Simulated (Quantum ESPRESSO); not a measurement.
Records of electronic-structure calculations.

Rb (Im-3m): from the cell to the phonon bands. Symmetry: Im-3m, No. 229, cubic system. Conventional cell: a = 5.375 Å, b = 5.375 Å, c = 5.375 Å, α = 90.00°, β = 90.00°, γ = 90.00°. Nearest to Rb lie 8 Rb at 4.65 Å. The calculation used DFT LDA, scalar-relativistic, plane waves, PseudoDojo norm-conserving pseudopotentials in Quantum ESPRESSO 7.5, with cutoff 42 Ry, 8×8×8 k-mesh, Marzari-Vanderbilt occupations, smearing width 0.02 Ry, response threshold 1.00e-18, 4×4×4 q-mesh in one of its runs. The space group after relaxation is Im-3m. The volume per atom is 77.6 Å³. The q mesh is 4×4×4, the lowest mode on the q mesh (acoustic ones at the zone centre apart) is 6.51 cm⁻¹ and the zero-point energy per atom is 6.23 meV. The heat capacity at 300 K is 24.9 J/(mol atoms K). The vibrational entropy at 300 K is 72.9 J/(mol atoms K) and the imaginary modes on the q mesh are none. Rb (Im-3m) is dynamically stable on the 4×4×4 mesh; its spectrum reaches 54 cm⁻¹. These are harmonic frequencies at zero temperature: anharmonic shifts and linewidths and thermal expansion are left out. The database entry behind the starting cell lists a temperature near 78 K. In a metal the frequencies hang on the k mesh and the smearing, most of all near Kohn anomalies.

```xyz
1
Lattice="-2.6874 2.6874 2.6874 2.6874 -2.6874 2.6874 2.6874 2.6874 -2.6874" Properties=species:S:1:pos:R:3 pbc="T T T"
Rb    0.0000    0.0000    0.0000
```

Measured cost of this study's runs, whether or not they are used above (LDA, Rb, 1 atom), on shared hosts:

| program | run | k-mesh | cutoff | q-mesh | hardware | runs | wall time |
| --- | --- | --- | --- | --- | --- | --- | --- |
| Quantum ESPRESSO's pw.x | SCF | 4×4×4 | 42 Ry | – | 4 MPI ranks of Intel Xeon 6975P-C (Granite Rapids) | 1 | 1.7 s |
| Quantum ESPRESSO's pw.x | cell relaxation | 8×8×8 | 50 Ry | – | 4 MPI ranks of Intel Xeon 6975P-C (Granite Rapids) | 1 | 22 s |
| Quantum ESPRESSO's pw.x | SCF | 8×8×8 | 42 Ry | – | 4 MPI ranks of Intel Xeon 6975P-C (Granite Rapids) | 1 | 2.9 s |
| Quantum ESPRESSO's ph.x | phonons by linear response | 8×8×8 | 42 Ry | 4×4×4 | 4 MPI ranks of Intel Xeon 6975P-C (Granite Rapids) | 1 | 4.6 min |
| Quantum ESPRESSO's q2r.x | real-space force constants | 8×8×8 | 42 Ry | 4×4×4 | 1 thread of Intel Xeon 6975P-C (Granite Rapids) | 1 | 0.71 s |
| Quantum ESPRESSO's matdyn.x | phonon dispersion | 8×8×8 | 42 Ry | 4×4×4 | 1 thread of Intel Xeon 6975P-C (Granite Rapids) | 2 | 0.65 to 0.67 s each |
| Quantum ESPRESSO's matdyn.x | phonon density of states | 8×8×8 | 42 Ry | 4×4×4 | 1 thread of Intel Xeon 6975P-C (Granite Rapids) | 1 | 0.96 s |

Each time is that of one step. Some steps read the files of earlier runs, which need not all be listed here.

[Host names and launcher messages were left out of these logs when they were recorded.]

[Logs are printed without paths, hosts, clocks, repeated set-up lines and the standing remarks that a program may print on its own settings, such as how far it seeks lower states.]

[Hosts, paths, dates, database ids (printed as entryN), source tags and the programs' standing remarks are cut or masked in the printed files.]
